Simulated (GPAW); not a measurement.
The Co L₃ edge of atom 3 in Co3Sn2S2 (R-3m), with 2 S at 2.17 Å (linear, site symmetry 2/m), was computed in 2 ways: excited-electron core hole (neutral cell) and half core hole. Program and functional: GPAW, LDA, Gaussian full width 0.9 eV up to 4 eV, rising linearly to 3.5 eV at 25 eV; cells of 7 atoms.

Each run is counted from its own lowest empty level or Fermi level and scaled to a mean of 1 over its first 20 eV.

| E (eV) | run 1 | run 2 |
| --- | --- | --- |
| -2.0 | 0.00 | 0.00 |
| -1.5 | 0.00 | 0.00 |
| -1.0 | 0.04 | 0.03 |
| -0.5 | 0.82 | 0.61 |
| 0.0 | 3.63 | 2.60 |
| 0.5 | 4.46 | 3.28 |
| 1.0 | 2.85 | 2.72 |
| 1.5 | 2.57 | 2.74 |
| 2.0 | 2.53 | 2.43 |
| 2.5 | 2.03 | 1.78 |
| 3.0 | 1.54 | 1.71 |
| 3.5 | 1.74 | 1.78 |
| 4.0 | 1.52 | 1.23 |
| 4.5 | 0.87 | 0.64 |
| 5.0 | 0.51 | 0.53 |
| 5.5 | 0.49 | 0.52 |
| 6.0 | 0.46 | 0.51 |
| 6.5 | 0.49 | 0.63 |
| 7.0 | 0.64 | 0.81 |
| 7.5 | 0.78 | 0.91 |
| 8.0 | 0.81 | 0.89 |
| 8.5 | 0.77 | 0.83 |
| 9.0 | 0.73 | 0.80 |
| 9.5 | 0.70 | 0.77 |
| 10.0 | 0.68 | 0.76 |
| 10.5 | 0.68 | 0.77 |
| 11.0 | 0.68 | 0.78 |
| 11.5 | 0.68 | 0.76 |
| 12.0 | 0.66 | 0.72 |
| 12.5 | 0.61 | 0.66 |
| 13.0 | 0.56 | 0.63 |
| 13.5 | 0.55 | 0.62 |
| 14.0 | 0.54 | 0.62 |
| 14.5 | 0.55 | 0.63 |
| 15.0 | 0.55 | 0.63 |
| 15.5 | 0.55 | 0.63 |
| 16.0 | 0.55 | 0.64 |
| 16.5 | 0.56 | 0.64 |
| 17.0 | 0.56 | 0.63 |
| 17.5 | 0.55 | 0.61 |
| 18.0 | 0.52 | 0.58 |
| 18.5 | 0.49 | 0.55 |
| 19.0 | 0.47 | 0.53 |
| 19.5 | 0.45 | 0.51 |
| 20.0 | 0.44 | 0.51 |
| 20.5 | 0.45 | 0.52 |
| 21.0 | 0.45 | 0.53 |
| 21.5 | 0.47 | 0.56 |
| 22.0 | 0.49 | 0.58 |
| 22.5 | 0.52 | 0.61 |
| 23.0 | 0.54 | 0.64 |
| 23.5 | 0.56 | 0.65 |
| 24.0 | 0.57 | 0.66 |
| 24.5 | 0.57 | 0.66 |
| 25.0 | 0.57 | 0.65 |
| 25.5 | 0.56 | 0.64 |
| 26.0 | 0.56 | 0.64 |
| 26.5 | 0.55 | 0.63 |
| 27.0 | 0.54 | 0.62 |
| 27.5 | 0.54 | 0.62 |
| 28.0 | 0.53 | 0.61 |
| 28.5 | 0.53 | 0.61 |
| 29.0 | 0.53 | 0.61 |
| 29.5 | 0.53 | 0.62 |
| 30.0 | 0.54 | 0.62 |
| 30.5 | 0.54 | 0.62 |
| 31.0 | 0.54 | 0.62 |
| 31.5 | 0.54 | 0.62 |
| 32.0 | 0.53 | 0.61 |

Question: Which run is which?

Run 1: half core hole (area from −2 to 6 eV 12.9, main maxima 0.3 eV (4.68), 3.6 eV (1.76) and 7.9 eV (0.81)). Run 2: excited-electron core hole (neutral cell) (area from −2 to 6 eV 11.4, main maxima 0.4 eV (3.36), 3.3 eV (1.83) and 7.6 eV (0.91)). 

What the underlying runs cost (GPAW, LDA, spin-polarised, Co3Sn2S2, 7 atoms, k-mesh 4×4×4, cutoff 430 eV), all on 4 MPI ranks of Intel Xeon Platinum 8375C at 2.90GHz (Ice Lake), shared host:

| run | spectrum's k-mesh | empty bands | core hole | wall time |
| --- | --- | --- | --- | --- |
| SCF | – | – | – | 2.4 min |
| core-level spectrum | 5×5×5 | 83 | XCH | 5.8 min |
| core-level spectrum | 5×5×5 | 83 | HCH | 4.2 min |

[Hosts, paths, dates, database ids (printed as entryN), source tags and the programs' standing remarks are cut or masked in the printed files.]

[Lists of maxima count a maximum above −3 eV only where it reaches 4 % of the highest in the window and stands out from its surroundings by 2 % of it (1.5 % where it reaches 55 %); shoulders and weaker maxima are passed over, and of the rest the first, up to two pre-edge ones and the few strongest are named.]
